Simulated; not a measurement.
## Optical response of a layer of TiSe2 (model structure)

Aim: how much light one layer of TiSe2 (model structure) absorbs, and at which energies. The cell was made here by substitution or stacking, whether or not such a phase is known.

Calculated with an electronic-structure code; DFT, PBE, plane-wave PAW, default files, scalar-relativistic, independent-particle optical response without local fields.

## (1) The structure

The cell holds 3 atoms: 2 Se and 1 Ti. Cell: a = 3.676 Å, b = 3.676 Å, c = 29.815 Å, α = 90.0°, β = 90.0°, γ = 120.0°. All S replaced by Se in a single layer of TiS2. Vacuum lies along c. The height across the vacuum is the one that the program set for its solve, not the one typed.

## (2) Relaxation

Spectra hang on bond lengths, so the cell is first brought to its minimum.

This step: DFT, PBE, plane-wave PAW, default files, scalar-relativistic, relaxation.

input.yaml

```yaml
crystal:
  lattice:
    - [3.67572825, 0.0, 0.0]
    - [-1.83786413, 3.18327404, 0.0]
    - [0.0, 0.0, 18.80316428]
  atoms:
    - { symbol: Se, position: [0.66666667, 0.33333333, 0.57997908] }
    - { symbol: Se, position: [0.33333333, 0.66666667, 0.42002092] }
    - { symbol: Ti, position: [0.0, 0.0, 0.50009908] }
  periodic: [true, true, false]
kpoints:
  mp_grid: { grid: [7, 7, 1] }
scf:
  occupations: { method: fermi_dirac, width: 0.05 }
hamiltonian:
  xc: pbe
  pseudopotentials: { kind: paw }
output:
  forces: true
  stress: true
relax:
  f_tol: 0.02
  max_steps: 50
  cell: {}
```

Command:

```
$ dft run input.yaml --threads 4 --pin off --max-ram 8192MiB --backend cpu --events-out ev --progress --plain --runs-dir out
```

Numbers of over 12 decimals in the logs are rounded to 6 here.

The log of the run:

```text
Warning: crystal.periodic: the lattice vector that does not repeat stood 0.000° off the slab's normal, 18.803 Å along it as the deck builds it. The run solves the slab on a vector along the normal, 29.815 Å long, with every atom where it was (on the deck's vector they left 15.80 Å outside them, and the widest stretch free of ions among them is 1.51 Å). A fractional position that the run reports is one of the run's ce [...]
crystal.periodic: the lattice vector that does not repeat stood 0.000° off the slab's normal, 18.803 Å along it as the deck builds it. The run solves the slab on a vector along the normal, 29.815 Å long, with every atom where it was (on the deck's vector they left 15.80 Å outside them, and the widest stretch free of ions among them is 1.51 Å). A fractional position that the run reports is one of the run's cell, which [...]
Engine: dft, aarch64-unknown-linux-gnu
Pseudopotentials: kind: paw
Pseudopotential: Se, paw, valence charge 16, recommended cutoff 420 eV (normal), Se.paw
Pseudopotential: Ti, paw, valence charge 12, recommended cutoff 420 eV (normal), Ti.paw
Functional definition: PBE
  parameter kappa = 0.804
  parameter beta = 0.066725
  exchange = pbe_x(kappa = kappa, mu = beta*pi^2/3)
  correlation = pbe_c(beta = beta)
Crystal: 3 atoms, lattice volume = 348.866 Å³
Basis set: ecut = 420 eV, 6831 PW (Γ), exchange–correlation on 50×50×400 points (8 copies of the dense FFT grid, shifted against one another)
Bands: 27, of which v1, the nominal top of the filled ones, is band 22 counted from 1 (21 counted from 0)
Symmetry: 6 space group operations
Space group: P3m1 (ITA 156), of the structure as read, at distance tolerance 7.0e-5 Å
k-points: 8 of 49 (time reversal used)
Non-local potential: Se, projectors of the file, l = 0: 2, l = 1: 2, l = 2: 3, l = 3: 1
Non-local potential: Ti, projectors of the file, l = 0: 3, l = 1: 2, l = 2: 3, l = 3: 1
PAW form: soft (Blöchl's): semilocal exchange-correlation on the pseudo side does not see the compensation charge
PAW one-centre angular grid: Se, 590 points (default); XC on 64 Gauss nodes
PAW one-centre angular grid: Ti, 590 points (default); XC on 64 Gauss nodes
Initial density: superposition of atomic densities (neutral atoms: chi_scale 0, normalization atom), corrected by the library's trained network
Initial wavefunctions: pseudopotential atomic-orbital guess
Functional: x = pbe(κ = 0.804, μ = 0.219515), c = pbe(β = 0.066725)
SCF iter   1: F=—  HF=-13441.115296 eV  |F-HF|=—  |Δ(HF+E_count)|=         —  Δρ=9.69e-4  dr2=3.75e-3  ethr=1.77e-3  ⟨swp⟩=11.1  Hψ=1215  notcnv=0
preconditioner: auto → LDOS  [insulator: Δε(μ)=0.696 eV  Ē_g=6.718 eV  σ=0.050 eV  W_gap=0.73  n_scr=18 (ndim 8)  ℏωp=8.0 eV  f_vac=0.775  D(μ)=1.25/eV (n_scr^D=6)  ε∞_Penn≈2.4  β→1.0]
SCF iter   2: F=—  HF=-13441.112025 eV  |F-HF|=—  |Δ(HF+E_count)|=   3.27e-3  Δρ=4.50e-4  dr2=6.58e-4  ethr=8.53e-6  ⟨swp⟩=3.5  Hψ=606  notcnv=0
SCF iter   3: F=—  HF=-13441.112034 eV  |F-HF|=—  |Δ(HF+E_count)|=   8.87e-6  Δρ=2.68e-4  dr2=3.73e-4  ethr=1.50e-6  ⟨swp⟩=3.0  Hψ=468  notcnv=0
SCF iter   4: F=—  HF=-13441.111994 eV  |F-HF|=—  |Δ(HF+E_count)|=   3.95e-5  Δρ=8.20e-5  dr2=2.82e-5  ethr=8.47e-7  ⟨swp⟩=1.9  Hψ=274  notcnv=0
SCF iter   5: F=—  HF=-13441.111986 eV  |F-HF|=—  |Δ(HF+E_count)|=   7.75e-6  Δρ=2.15e-5  dr2=2.27e-6  ethr=6.40e-8  ⟨swp⟩=2.8  Hψ=389  notcnv=0
SCF iter   6: F=—  HF=-13441.111986 eV  |F-HF|=—  |Δ(HF+E_count)|=   3.97e-7  Δρ=4.48e-6  dr2=1.05e-7  ethr=5.17e-9  ⟨swp⟩=3.2  Hψ=406  notcnv=0
SCF iter   7: F=-13441.111986 eV  HF=-13441.111986 eV  |F-HF|=5.53e-8  |Δ(HF+E_count)|=   2.00e-7  Δρ=1.48e-6  dr2=1.47e-8  ethr=2.27e-10  ⟨swp⟩=6.1  Hψ=844  notcnv=0
SCF 1 converged in 7 iterations: F = -13441.111986 eV  dr2 = 1.47e-8
  greatest PAW one-centre occupation: 1.000 electrons in one spin orbital (limit 2), on the Se atom at site 0 (counted from 0), in its partial waves of l = 2
relax step   1: F+E_penalty+E_count = -13441.11198633 eV  Δ(F+E_penalty+E_count) = +0.000e0 eV  max|allowed force component| = 9.591e-2 eV/Å  Δτ_max = 0.0000 Å  P = -2.904 N/m  Ω = 348.866 Å³  fix = [c, alpha, beta]  reactions: c -0.000 N/m  (7 SCF iters, dr2 threshold 1.00e-7 eV, accepted)
Crystal: 3 atoms, lattice volume = 327.527 Å³
Basis set: ecut = 420 eV, 6285 PW (Γ), exchange–correlation on 50×50×400 points (8 copies of the dense FFT grid, shifted against one another)
Initial density: handed on by an earlier stage of this run
Initial wavefunctions: those handed on with the density
iter 1 solved again at ethr=8.64e-5 eV; its pass at ethr=3.10e-3 eV (dr2=3.80e-2 eV) is discarded
SCF iter   1: F=—  HF=-13441.194160 eV  |F-HF|=—  |Δ(HF+E_count)|=         —  Δρ=1.94e-3  dr2=3.95e-2  ethr=8.64e-5  ⟨swp⟩=3.0  Hψ=1438  notcnv=0
preconditioner: auto → LDOS  [insulator: Δε(μ)=0.423 eV  Ē_g=6.890 eV  σ=0.050 eV  W_gap=0.68  n_scr=18 (ndim 8)  ℏωp=8.2 eV  f_vac=0.770  D(μ)=1.12/eV (n_scr^D=6)  ε∞_Penn≈2.4  β→1.0]
SCF iter   2: F=—  HF=-13441.197655 eV  |F-HF|=—  |Δ(HF+E_count)|=   3.50e-3  Δρ=2.27e-3  dr2=6.65e-2  ethr=8.64e-5  ⟨swp⟩=3.0  Hψ=394  notcnv=0
SCF iter   3: F=—  HF=-13441.188985 eV  |F-HF|=—  |Δ(HF+E_count)|=   8.67e-3  Δρ=3.30e-4  dr2=5.81e-4  ethr=8.64e-5  ⟨swp⟩=2.5  Hψ=314  notcnv=0
SCF iter   4: F=—  HF=-13441.188704 eV  |F-HF|=—  |Δ(HF+E_count)|=   2.81e-4  Δρ=1.16e-4  dr2=1.13e-4  ethr=1.32e-6  ⟨swp⟩=3.8  Hψ=419  notcnv=0
SCF iter   5: F=—  HF=-13441.188743 eV  |F-HF|=—  |Δ(HF+E_count)|=   3.92e-5  Δρ=3.00e-5  dr2=1.09e-5  ethr=2.56e-7  ⟨swp⟩=2.0  Hψ=295  notcnv=0
SCF iter   6: F=—  HF=-13441.188743 eV  |F-HF|=—  |Δ(HF+E_count)|=   3.33e-8  Δρ=8.11e-6  dr2=5.26e-7  ethr=2.47e-8  ⟨swp⟩=3.1  Hψ=331  notcnv=0
SCF iter   7: F=-13441.188743 eV  HF=-13441.188743 eV  |F-HF|=3.67e-9  |Δ(HF+E_count)|=   1.34e-7  Δρ=2.91e-6  dr2=7.29e-8  ethr=6.82e-10  ⟨swp⟩=6.6  Hψ=877  notcnv=0
SCF 2 converged in 7 iterations: F = -13441.188743 eV  dr2 = 7.29e-8
  greatest PAW one-centre occupation: 1.000 electrons in one spin orbital (limit 2), on the Se atom at site 1 (counted from 0), in its partial waves of l = 2
relax step   2: F+E_penalty+E_count = -13441.18874348 eV  Δ(F+E_penalty+E_count) = -7.676e-2 eV  max|allowed force component| = 1.292e-1 eV/Å  Δτ_max = 0.0499 Å  P = -0.824 N/m  Ω = 327.527 Å³  energy of the carried Pulay correction = +2.973e-4 eV  fix = [c, alpha, beta]  reactions: c -0.000 N/m  (7 SCF iters, dr2 threshold 3.00e-7 eV, accepted)
Crystal: 3 atoms, lattice volume = 321.688 Å³
Basis set: ecut = 420 eV, 6225 PW (Γ), exchange–correlation on 50×50×400 points (8 copies of the dense FFT grid, shifted against one another)
iter 1 solved again at ethr=8.97e-5 eV; its pass at ethr=3.10e-3 eV (dr2=3.95e-2 eV) is discarded
SCF iter   1: F=—  HF=-13441.182880 eV  |F-HF|=—  |Δ(HF+E_count)|=         —  Δρ=2.11e-3  dr2=4.40e-2  ethr=8.97e-5  ⟨swp⟩=2.0  Hψ=1298  notcnv=0
preconditioner: auto → LDOS  [insulator: Δε(μ)=0.463 eV  Ē_g=7.063 eV  σ=0.050 eV  W_gap=0.68  n_scr=18 (ndim 8)  ℏωp=8.3 eV  f_vac=0.773  D(μ)=1.12/eV (n_scr^D=6)  ε∞_Penn≈2.4  β→1.0]
SCF iter   2: F=—  HF=-13441.185924 eV  |F-HF|=—  |Δ(HF+E_count)|=   3.04e-3  Δρ=2.86e-3  dr2=7.13e-2  ethr=8.97e-5  ⟨swp⟩=2.6  Hψ=331  notcnv=0
SCF iter   3: F=—  HF=-13441.178144 eV  |F-HF|=—  |Δ(HF+E_count)|=   7.78e-3  Δρ=5.92e-4  dr2=2.43e-3  ethr=8.97e-5  ⟨swp⟩=3.0  Hψ=323  notcnv=0
SCF iter   4: F=—  HF=-13441.177665 eV  |F-HF|=—  |Δ(HF+E_count)|=   4.78e-4  Δρ=1.52e-4  dr2=3.28e-4  ethr=5.52e-6  ⟨swp⟩=2.1  Hψ=296  notcnv=0
SCF iter   5: F=—  HF=-13441.177582 eV  |F-HF|=—  |Δ(HF+E_count)|=   8.30e-5  Δρ=5.96e-5  dr2=5.13e-5  ethr=7.46e-7  ⟨swp⟩=3.0  Hψ=348  notcnv=0
SCF iter   6: F=—  HF=-13441.177580 eV  |F-HF|=—  |Δ(HF+E_count)|=   2.04e-6  Δρ=1.94e-5  dr2=5.35e-6  ethr=1.17e-7  ⟨swp⟩=3.0  Hψ=375  notcnv=0
SCF iter   7: F=-13441.177580 eV  HF=-13441.177580 eV  |F-HF|=1.86e-7  |Δ(HF+E_count)|=   4.26e-7  Δρ=4.13e-6  dr2=2.67e-7  ethr=6.82e-10  ⟨swp⟩=5.9  Hψ=1098  notcnv=0
SCF 3 converged in 7 iterations: F = -13441.177580 eV  dr2 = 2.67e-7
relax step   3: F+E_penalty+E_count = -13441.17757955 eV  Δ(F+E_penalty+E_count) = +1.116e-2 eV  max|allowed force component| = 4.163e-1 eV/Å  Δτ_max = 0.0376 Å  P = +1.041 N/m  Ω = 321.688 Å³  energy of the carried Pulay correction = +3.820e-4 eV  fix = [c, alpha, beta]  (7 SCF iters, dr2 threshold 3.00e-7 eV, rejected (line search))
[...]
relax step   4: F+E_penalty+E_count = -13441.19278019 eV  Δ(F+E_penalty+E_count) = -4.037e-3 eV  max|allowed force component| = 1.349e-2 eV/Å  Δτ_max = 0.0046 Å  P = -0.205 N/m  Ω = 324.434 Å³  energy of the carried Pulay correction = +3.420e-4 eV  fix = [c, alpha, beta]  reactions: c -0.000 N/m  (10 SCF iters, accepted)
[...]
relax step   5: F+E_penalty+E_count = -13441.19307298 eV  Δ(F+E_penalty+E_count) = -2.928e-4 eV  max|allowed force component| = 2.224e-3 eV/Å  Δτ_max = 0.0018 Å  P = -0.006 N/m  Ω = 323.080 Å³  energy of the carried Pulay correction = +3.617e-4 eV  fix = [c, alpha, beta]  reactions: c -0.000 N/m  (5 SCF iters, dr2 threshold 6.24e-8 eV, accepted)
Basis set: ecut = 420 eV, 6261 PW (Γ), exchange–correlation on 48×48×400 points (8 copies of the dense FFT grid, shifted against one another)
Initial wavefunctions: pseudopotential atomic-orbital guess (no wavefunctions were taken with the density)
iter 1 solved again at ethr=2.34e-6 eV; its pass at ethr=3.10e-3 eV (dr2=1.03e-3 eV) is discarded
SCF iter   1: F=—  HF=-13441.192573 eV  |F-HF|=—  |Δ(HF+E_count)|=         —  Δρ=2.95e-5  dr2=5.48e-7  ethr=2.34e-6  ⟨swp⟩=4.6  Hψ=1843  notcnv=0
eigensolver tolerance schedule: the retry pair's looser diagonalisation over-reported the residual by 1872.79 of it (diagonalisation noise at an unbounded share of the residual, at the tolerance the schedule requests for it); recorded, not acted on — ethr = c·dr2/N_el stays at c = 1.0e-1
preconditioner: auto → LDOS  [insulator: Δε(μ)=0.410 eV  Ē_g=7.002 eV  σ=0.050 eV  W_gap=0.67  n_scr=18 (ndim 8)  ℏωp=8.3 eV  f_vac=0.771  D(μ)=1.12/eV (n_scr^D=6)  ε∞_Penn≈2.4  β→1.0]
SCF iter   2: F=—  HF=-13441.192626 eV  |F-HF|=—  |Δ(HF+E_count)|=   5.35e-5  Δρ=1.84e-5  dr2=1.30e-6  ethr=1.25e-9  ⟨swp⟩=4.8  Hψ=568  notcnv=0
SCF iter   3: F=—  HF=-13441.192626 eV  |F-HF|=—  |Δ(HF+E_count)|=   3.69e-7  Δρ=4.79e-6  dr2=7.60e-8  ethr=1.25e-9  ⟨swp⟩=2.6  Hψ=414  notcnv=0
SCF iter   4: F=—  HF=-13441.192626 eV  |F-HF|=—  |Δ(HF+E_count)|=   6.71e-8  Δρ=1.55e-6  dr2=1.43e-8  ethr=1.73e-10  ⟨swp⟩=3.4  Hψ=413  notcnv=0
SCF iter   5: F=—  HF=-13441.192626 eV  |F-HF|=—  |Δ(HF+E_count)|=   4.98e-9  Δρ=2.98e-7  dr2=1.20e-10  ethr=3.25e-11  ⟨swp⟩=3.1  Hψ=447  notcnv=0
SCF iter   6: F=—  HF=-13441.192626 eV  |F-HF|=—  |Δ(HF+E_count)|=   2.26e-9  Δρ=9.14e-8  dr2=4.10e-11  ethr=1.00e-12  ⟨swp⟩=10.2  Hψ=1298  notcnv=0
SCF iter   7: F=-13441.192626 eV  HF=-13441.192626 eV  |F-HF|=3.82e-10  |Δ(HF+E_count)|=  6.58e-10  Δρ=2.68e-8  dr2=3.16e-12  ethr=1.00e-12  ⟨swp⟩=7.9  Hψ=1045  notcnv=0
SCF 6 converged in 7 iterations: F = -13441.192626 eV  dr2 = 3.16e-12
relax step   6: F+E_penalty+E_count = -13441.19262614 eV  Δ(F+E_penalty+E_count) = +4.468e-4 eV  max|allowed force component| = 2.065e-3 eV/Å  Δτ_max = 0.0000 Å  P = -0.003 N/m  Ω = 323.080 Å³  fix = [c, alpha, beta]  reactions: c -0.000 N/m  stress off target by 2.71e-3 N/m on what of the cell is left free  SCF on the basis re-selected at this cell (its energy is not comparable with the rows above)  (7 SCF iters)
basis re-selected at this cell: Δ(F+E_penalty+E_count) = +4.468e-4 eV, ΔP = +0.003 N/m vs the last step (what re-selecting the basis moved, of the pressure what is left beyond the Pulay correction that the steps carried, after the strain that the cell walked since its last selection, with what the two solves' SCF thresholds leave and, on support functions, any second-order correction that the steps lacked; it is no measure of the basis error at this ecutwfc). The dense FFT grid was sized anew with the basis: this SCF ran on 24×24×200 points, the steps before it on 25×25×200, so part of this shift can come from that change (see relax.cell in the input reference). [rest of the remark cut]
SCF converged after 7 iterations
Free energy (F): -13441.192626 eV
Harris-Foulkes:  -13441.192626 eV  (|F-HF|=3.82e-10)
Internal energy: -13441.184278 eV  (E = F + TS)
E sigma→0 (E₀):  -13441.188452 eV
Entropy (-TS):   -0.008348 eV (-2.783 meV/atom)
Fermi energy:    -5.366615 eV
--- Per-component energies (eV) ---
  E_band       = -1578.314895
  E_kinetic    = 508.360263
  E_local      = -100001.253785  (includes V_loc(G=0)·N_el)
  E_nonlocal   = -1185.241160
  E_hartree    = 49574.728748
  E_xc         = -306.444548
  E_vxc        = -318.969120  (∫ρ·V_xc dr)
  E_paw        = -4868.820477  (= ΣΔE_a)
  E_vpaw       = 269.332382  (= ΣTr[D̂ρ^β])
  E_aug_tail   = -0.001095  (compensation charges beyond the density's cutoff)
  E_ewald      = 42837.487775
  E_smearing   = -0.008348  (= −TS)
  E_closure    = 0.000000  (closes the sum)
  Σ components = -13441.192626   (vs F -13441.192626, Δ=0.00e0)
--- Forces (eV/Å), atoms counted from 1 ---
  atom   1  Se    -0.00000000    -0.00000000    -0.00206515
  atom   2  Se     0.00000000    -0.00000000     0.00196329
  atom   3  Ti     0.00000000     0.00000000     0.00010201
  max |Σ_I F_I| component: 1.52e-7 eV/Å
--- 2D stress c σ (N/m, compression-positive) ---
       -0.002711       0.000000      -0.000000
        0.000000      -0.002711       0.000000
       -0.000000       0.000000      -0.000000
  P = ½ c Tr σ = -0.0027 N/m
--- Relaxed structure (5 steps of the walk, 4 accepted, 1 SCFs on fresh bases) ---
  F+E_penalty+E_count = -13441.19262614 eV   max|allowed force component| = 2.065e-3 eV/Å   (the final SCF, on the basis selected at the relaxed cell)
  cell:  # Å, volume = 323.0804 Å³
    - [3.537280, 2.7780200636362253e-9, 0]
    - [-1.768640, 3.063374, 0]
    - [0, 0, 29.815439]
  atoms:
    - { symbol: Se, position: [0.666667, 0.333333, 0.367344] }
    - { symbol: Se, position: [0.333333, 0.666667, 0.263350] }
    - { symbol: Ti, position: [0, 0, 0.315347] }
```

Elapsed: 10 s, on 4 threads of Arm Neoverse V1, shared host; peak memory 0.62 GiB; 38 s of CPU time.

With the open boundary the program solves in a cell lengthened to 29.8 Å along the normal; volumes below are of that cell.

The steps of the relaxation:

```tsv
step	energy less that of the first step (eV)	largest force component (eV/Å)	volume (Å³)
1	0.0000	0.0959	348.87
2	-0.0768	0.1292	327.53
3	-0.0656	0.4163	321.69
4	-0.0808	0.0135	324.43
5	-0.0811	0.0022	323.08
6*	-0.0806	0.0021	323.08
```

Relaxation steps marked * repeat the geometry before them on a plane-wave basis chosen anew for their cell, so energy and pressure can jump there. Relaxation step 3 was tried and not accepted.

Forces are held to the 6 operations that the run works with; a distortion that breaks them can't arise in this run.

```tsv
cell as run	before	after	change
a (Å)	3.676	3.537	-3.8 %
b (Å)	3.676	3.537	-3.8 %
```

The atoms that moved most (Å, along periodic axes as changes of fractional coordinates times the final cell, across vacuum about the mean position):

```tsv
atom	dx	dy	dz	length
Se1	0.000	0.000	0.047	0.047
Se2	0.000	0.000	-0.046	0.046
```

The relaxed structure:

```xyz
3
Lattice="3.5373 0.0000 0.0000 -1.7686 3.0634 0.0000 0.0000 0.0000 29.8154" Properties=species:S:1:pos:R:3
Se    1.7686    1.0211   10.9525
Se    0.0000    2.0422    7.8519
Ti    0.0000    0.0000    9.4022
```

The relaxation ends with a largest force component of 0.0021 eV/Å.

(Part 1 of 2 ends here.)

[Logs are printed without paths, hosts, clocks, repeated set-up lines and the standing remarks that a program may print on its own settings, such as how far it seeks lower states.]

[Hosts, paths, dates, database ids (printed as entryN), source tags and the programs' standing remarks are cut or masked in the printed files.]
